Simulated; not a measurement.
## A scaling study of G0W0 on CsCaH3 (Pm-3m)

Aim: time one G0W0 calculation on CsCaH3 (Pm-3m) in larger cells, without symmetry and on fewer threads.

Calculated with an electronic-structure code; G0W0 on LDA, plane waves, PAW.

Most raw output is cut from this account.

## 1. The starting structure

Symmetry: Pm-3m, No. 221, cubic system. The conventional cell has a = 4.621 Å, b = 4.621 Å, c = 4.621 Å, α = 90.00°, β = 90.00°, γ = 90.00°. Nearest to Cs lie 12 H at 3.27 Å. Ca has 6 H at 2.31 Å nearest. Nearest to H lie 2 Ca at 2.31 Å and 8 H at 3.27 Å and 4 Cs at 3.27 Å. Farther neighbours are not listed.

The cell and positions are those that the Materials Project relaxed with its own functionals (PBE, PBE+U or r2SCAN), kept fixed. Spin-orbit coupling is left out unless a step names it. The default PAW set here is soft_2. Its files were made with PBE.

## 2. 5 atoms (1×1×1 cells), 2×2×2 mesh

Now the one-shot GW correction: screening in the RPA, then the self-energy of the levels asked for.

Contents of input.yaml:

```yaml
crystal:
  lattice:
    - [4.621186, 0.0, 0.0]
    - [0.0, 4.621186, 0.0]
    - [0.0, 0.0, 4.621186]
  atoms:
    - { symbol: Cs, position: [0.0, 0.0, 0.0] }
    - { symbol: Ca, position: [0.5, 0.5, 0.5] }
    - { symbol: H, position: [0.5, 0.0, 0.5] }
    - { symbol: H, position: [0.0, 0.5, 0.5] }
    - { symbol: H, position: [0.5, 0.5, 0.0] }
kpoints:
  mp_grid: { grid: [2, 2, 2] }
hamiltonian:
  xc: lda
scf:
  occupations: { method: fixed }
gw:
  n_empty_bands: 104
  ecut_chi: 60.0
  qp_bands: [v1, c1]
  qp_kpoints: band_edges
  screening: { model: contour_deformation }
```

Started as:

```console
dft run input.yaml --threads 16 --pin off --max-ram 36864MiB --backend cpu --events-out ev --progress --plain --runs-dir out
```

Run time: 1.1 s. Hardware: 16 threads of Arm Neoverse V1, shared host; peak memory 0.41 GiB.

Numbers from this step:

| Property | Result |
| --- | --- |
| bands summed | 115 |
| RPA ε∞ on this mesh (eigenvalues) | 4.400, 4.400, 4.400 |
| plane waves in the screening matrix | 93 |
| q-points in the mesh | 8 |
| G0W0 gap on the mesh | 4.911 eV |
| k of the valence top | 0, -0.5, -0.5 |
| k of the conduction bottom | 0, -0.5, -0.5 |
| starting gap on the mesh | 2.787 eV |
| Z at the valence top | 0.7447 |
| Z at the conduction bottom | 0.7839 |
| least direct G0W0 gap on the computed points | 4.911 eV |

The gap on the mesh goes from 2.79 eV to 4.91 eV, a correction of +2.12 eV. Between the two edge states, bare exchange in place of the xc potential would open the gap by 8.82 eV, and correlation takes back 6.70 eV.

## 3. No symmetry, 2×2×2 mesh

input.yaml, as its differences from that of step 2:

```diff
@@ -11,2 +11,3 @@
     - { symbol: H, position: [0.5, 0.5, 0.0] }
+  symmetry: { detect: false }
 kpoints:
```

The job ended after 1.7 s (16 threads; peak memory 0.57 GiB; 16 s of CPU time).

This step gave:

| Property | Result |
| --- | --- |
| bands summed | 115 |
| RPA ε∞ on this mesh (eigenvalues) | 4.400, 4.400, 4.400 |
| plane waves in the screening matrix | 93 |
| G0W0 gap on the mesh | 4.911 eV |
| k of the valence top | -0.5, 0, -0.5 |
| k of the conduction bottom | -0.5, 0, -0.5 |
| starting gap on the mesh | 2.787 eV |
| least direct G0W0 gap on the computed points | 4.911 eV |

Against the run with 2×2×2 mesh, 104 empty bands, screening to 60 eV, the gap moves by +0.000 eV.

## 4. 1 thread, 2×2×2 mesh

input.yaml, as its differences from that of step 3:

```diff
@@ -11,3 +11,2 @@
     - { symbol: H, position: [0.5, 0.5, 0.0] }
-  symmetry: { detect: false }
 kpoints:
```

Started as:

```console
dft run input.yaml --threads 1 --pin off --max-ram 36864MiB --backend cpu --events-out ev --progress --plain --runs-dir out
```

Wall time 4.7 s (1 thread); peak memory 0.3 GiB.

Numbers from this step:

```yaml
bands_summed: 115
rpa_eps_infinity_on_this_mesh_eigenvalues: 4.400, 4.400, 4.400
plane_waves_in_the_screening_matrix: 93
g0w0_gap_on_the_mesh: 4.911 eV
k_of_the_valence_top: 0, -0.5, -0.5
k_of_the_conduction_bottom: 0, -0.5, -0.5
starting_gap_on_the_mesh: 2.787 eV
least_direct_g0w0_gap_on_the_computed_points: 4.911 eV
```

Against the run with 2×2×2 mesh, 104 empty bands, screening to 60 eV, the gap moves by +0.000 eV.

## 5. 2 threads, 2×2×2 mesh

input.yaml is that of step 4.

Started as:

```console
dft run input.yaml --threads 2 --pin off --max-ram 36864MiB --backend cpu --events-out ev --progress --plain --runs-dir out
```

Wall time 2.7 s (2 threads); peak memory 0.34 GiB.

(Unchanged from step 4.)

Against the run with 2×2×2 mesh, 104 empty bands, screening to 60 eV, the gap moves by +0.000 eV.

## 6. 4 threads, 2×2×2 mesh

input.yaml is that of step 5.

Started as:

```console
dft run input.yaml --threads 4 --pin off --max-ram 36864MiB --backend cpu --events-out ev --progress --plain --runs-dir out
```

Run time: 1.6 s. Hardware: 4 threads; peak memory 0.41 GiB; 5.2 s of CPU time.

(Unchanged from step 4.)

Against the run with 2×2×2 mesh, 104 empty bands, screening to 60 eV, the gap moves by +0.000 eV.

## 7. 8 threads, 2×2×2 mesh

input.yaml is that of step 6.

Started as:

```console
dft run input.yaml --threads 8 --pin off --max-ram 36864MiB --backend cpu --events-out ev --progress --plain --runs-dir out
```

Elapsed: 1.2 s, on 8 threads; peak memory 0.42 GiB.

Numbers from this step:

- bands summed: 115
- RPA ε∞ on this mesh (eigenvalues): 4.400, 4.400, 4.400
- plane waves in the screening matrix: 93
- G0W0 gap on the mesh: 4.911 eV
- k of the valence top: 0, -0.5, -0.5
- k of the conduction bottom: 0, -0.5, -0.5
- starting gap on the mesh: 2.787 eV
- least direct G0W0 gap on the computed points: 4.911 eV

Against the run with 2×2×2 mesh, 104 empty bands, screening to 60 eV, the gap moves by +0.000 eV.

## 8. 10 atoms (2×1×1 cells), 1×2×2 mesh

Contents of input.yaml:

```yaml
crystal:
  lattice:
    - [9.242372, 0.0, 0.0]
    - [0.0, 4.621186, 0.0]
    - [0.0, 0.0, 4.621186]
  atoms:
    - { symbol: Cs, position: [0.0, 0.0, 0.0] }
    - { symbol: Ca, position: [0.25, 0.5, 0.5] }
    - { symbol: H, position: [0.25, 0.0, 0.5] }
    - { symbol: H, position: [0.0, 0.5, 0.5] }
    - { symbol: H, position: [0.25, 0.5, 0.0] }
    - { symbol: Cs, position: [0.5, 0.0, 0.0] }
    - { symbol: Ca, position: [0.75, 0.5, 0.5] }
    - { symbol: H, position: [0.75, 0.0, 0.5] }
    - { symbol: H, position: [0.5, 0.5, 0.5] }
    - { symbol: H, position: [0.75, 0.5, 0.0] }
kpoints:
  mp_grid: { grid: [1, 2, 2] }
hamiltonian:
  xc: lda
scf:
  occupations: { method: fixed }
gw:
  n_empty_bands: 208
  ecut_chi: 60.0
  qp_bands: [v1, c1]
  qp_kpoints: band_edges
  screening: { model: contour_deformation }
```

Started as:

```console
dft run input.yaml --threads 16 --pin off --max-ram 36864MiB --backend cpu --events-out ev --progress --plain --runs-dir out
```

Wall time 3.2 s (16 threads); peak memory 0.82 GiB.

Numbers from this step:

| Quantity | Value |
| --- | --- |
| bands summed | 230 |
| RPA ε∞ on this mesh (eigenvalues) | 4.400, 4.400, 4.400 |
| plane waves in the screening matrix | 203 |
| G0W0 gap on the mesh | 4.911 eV |
| k of the valence top | 0, -0.5, -0.5 |
| k of the conduction bottom | 0, -0.5, -0.5 |
| starting gap on the mesh | 2.787 eV |
| least direct G0W0 gap on the computed points | 4.911 eV |

The gap on the mesh goes from 2.79 eV to 4.91 eV, a correction of +2.12 eV. Between the two edge states, bare exchange in place of the xc potential would open the gap by 8.82 eV, and correlation takes back 6.70 eV.

## 9. 20 atoms (2×2×1 cells), 1×1×2 mesh

Contents of input.yaml:

```yaml
crystal:
  lattice:
    - [9.242372, 0.0, 0.0]
    - [0.0, 9.242372, 0.0]
    - [0.0, 0.0, 4.621186]
  atoms:
    - { symbol: Cs, position: [0.0, 0.0, 0.0] }
    - { symbol: Ca, position: [0.25, 0.25, 0.5] }
    - { symbol: H, position: [0.25, 0.0, 0.5] }
    - { symbol: H, position: [0.0, 0.25, 0.5] }
    - { symbol: H, position: [0.25, 0.25, 0.0] }
    - { symbol: Cs, position: [0.0, 0.5, 0.0] }
    - { symbol: Ca, position: [0.25, 0.75, 0.5] }
    - { symbol: H, position: [0.25, 0.5, 0.5] }
    - { symbol: H, position: [0.0, 0.75, 0.5] }
    - { symbol: H, position: [0.25, 0.75, 0.0] }
    - { symbol: Cs, position: [0.5, 0.0, 0.0] }
    - { symbol: Ca, position: [0.75, 0.25, 0.5] }
    - { symbol: H, position: [0.75, 0.0, 0.5] }
    - { symbol: H, position: [0.5, 0.25, 0.5] }
    - { symbol: H, position: [0.75, 0.25, 0.0] }
    - { symbol: Cs, position: [0.5, 0.5, 0.0] }
    - { symbol: Ca, position: [0.75, 0.75, 0.5] }
    - { symbol: H, position: [0.75, 0.5, 0.5] }
    - { symbol: H, position: [0.5, 0.75, 0.5] }
    - { symbol: H, position: [0.75, 0.75, 0.0] }
kpoints:
  mp_grid: { grid: [1, 1, 2] }
hamiltonian:
  xc: lda
scf:
  occupations: { method: fixed }
gw:
  n_empty_bands: 416
  ecut_chi: 60.0
  qp_bands: [v1, c1]
  qp_kpoints: band_edges
  screening: { model: contour_deformation }
```

Run time: 9.7 s. Hardware: 16 threads; peak memory 1.8 GiB.

This step gave:

- bands summed: 460
- RPA ε∞ on this mesh (eigenvalues): 4.399, 4.399, 4.399
- plane waves in the screening matrix: 425
- G0W0 gap on the mesh: 4.910 eV
- k of the valence top: 0, 0, 0
- k of the conduction bottom: 0, 0, -0.5
- starting gap on the mesh: 2.787 eV
- least direct G0W0 gap on the computed points: 4.910 eV

The gap on the mesh goes from 2.79 eV to 4.91 eV, a correction of +2.12 eV. Between the two edge states, bare exchange in place of the xc potential would open the gap by 8.82 eV, and correlation takes back 6.70 eV.

## 10. 40 atoms (2×2×2 cells), 1×1×1 mesh

Contents of input.yaml:

```yaml
crystal:
  lattice:
    - [9.242372, 0.0, 0.0]
    - [0.0, 9.242372, 0.0]
    - [0.0, 0.0, 9.242372]
  atoms:
    - { symbol: Cs, position: [0.0, 0.0, 0.0] }
    - { symbol: Ca, position: [0.25, 0.25, 0.25] }
    - { symbol: H, position: [0.25, 0.0, 0.25] }
    - { symbol: H, position: [0.0, 0.25, 0.25] }
    - { symbol: H, position: [0.25, 0.25, 0.0] }
    - { symbol: Cs, position: [0.0, 0.0, 0.5] }
    - { symbol: Ca, position: [0.25, 0.25, 0.75] }
    - { symbol: H, position: [0.25, 0.0, 0.75] }
[... 28 atom lines left out ...]
    - { symbol: Ca, position: [0.75, 0.75, 0.75] }
    - { symbol: H, position: [0.75, 0.5, 0.75] }
    - { symbol: H, position: [0.5, 0.75, 0.75] }
    - { symbol: H, position: [0.75, 0.75, 0.5] }
kpoints:
  mp_grid: { grid: [1, 1, 1] }
hamiltonian:
  xc: lda
scf:
  occupations: { method: fixed }
gw:
  n_empty_bands: 832
  ecut_chi: 60.0
  qp_bands: [v1, c1]
  qp_kpoints: band_edges
  screening: { model: contour_deformation }
```

Run time: 24 s. Hardware: 16 threads; peak memory 3.7 GiB.

This step gave:

```
bands summed                                 : 920
RPA ε∞ on this mesh (eigenvalues)            : 4.399, 4.399, 4.399
plane waves in the screening matrix          : 847
G0W0 gap on the mesh                         : 4.910 eV
k of the valence top                         : 0, 0, 0
k of the conduction bottom                   : 0, 0, 0
starting gap on the mesh                     : 2.787 eV
least direct G0W0 gap on the computed points : 4.910 eV
```

The gap on the mesh goes from 2.79 eV to 4.91 eV, a correction of +2.12 eV. Between the two edge states, bare exchange in place of the xc potential would open the gap by 8.82 eV, and correlation takes back 6.70 eV.

## 11. The runs together

A supercell on the folded mesh samples the same points as the primitive cell, so the gap should stay. Times are wall times on shared hardware, named with each run.

```tsv
run	mesh	irreducible k	bands	screening plane waves	threads	gap (eV)	time	CPU time	host memory (GiB)
5 atoms (1×1×1 cells)	2×2×2	4	115	93	16	4.911	1.1 s	7.6 s	0.41
no symmetry	2×2×2	8	115	93	16	4.911	1.7 s	16 s	0.57
1 thread	2×2×2	4	115	93	1	4.911	4.7 s	4.7 s	0.3
2 threads	2×2×2	4	115	93	2	4.911	2.7 s	4.9 s	0.34
4 threads	2×2×2	4	115	93	4	4.911	1.6 s	5.2 s	0.41
8 threads	2×2×2	4	115	93	8	4.911	1.2 s	6.1 s	0.42
10 atoms (2×1×1 cells)	1×2×2	3	230	203	16	4.911	3.2 s	26 s	0.82
20 atoms (2×2×1 cells)	1×1×2	2	460	425	16	4.910	9.7 s	98 s	1.8
40 atoms (2×2×2 cells)	1×1×1	1	920	847	16	4.910	24 s	5.7 min	3.7
```

## 12. Results

| Property | Result |
| --- | --- |
| 5 atoms (1×1×1 cells) | 1.1 s, gap 4.91 eV |
| no symmetry | 1.7 s, gap 4.91 eV |
| 1 thread | 4.7 s, gap 4.91 eV |
| 2 threads | 2.7 s, gap 4.91 eV |
| 4 threads | 1.6 s, gap 4.91 eV |
| 8 threads | 1.2 s, gap 4.91 eV |
| 10 atoms (2×1×1 cells) | 3.2 s, gap 4.91 eV |
| 20 atoms (2×2×1 cells) | 9.7 s, gap 4.91 eV |
| 40 atoms (2×2×2 cells) | 24 s, gap 4.91 eV |

What this shows: From 5 to 40 atoms the gap stays within 0.001 eV, while the time grows 23-fold. Over the last step it grows as about the power 1.3 of the size; fewer k points offset part of the fourth-power cost of the screening. Without symmetry the mesh holds 8 points in place of 4, the time changes by less than twofold and the gap changes by +0.000 eV. Going from 1 to 16 threads speeds the run 4.5-fold, an efficiency of about 28 %. The host was shared, so single times are good to a factor of about two.

[Paths, hosts, dates, memory and timing lines, banners, echoed tables and standing remarks are left out of the program output.]

[Logs are printed without paths, hosts, clocks, repeated set-up lines and the standing remarks that a program may print on its own settings, such as how far it seeks lower states.]

[Runs of the session that timed out or met a known fault of the program may be left out.]

[Cells called generated may have been cut or substituted from an entry of the Crystallography Open Database or the Materials Project.]

[Hosts, paths, dates, database ids (printed as entryN), source tags and the programs' standing remarks are cut or masked in the printed files.]
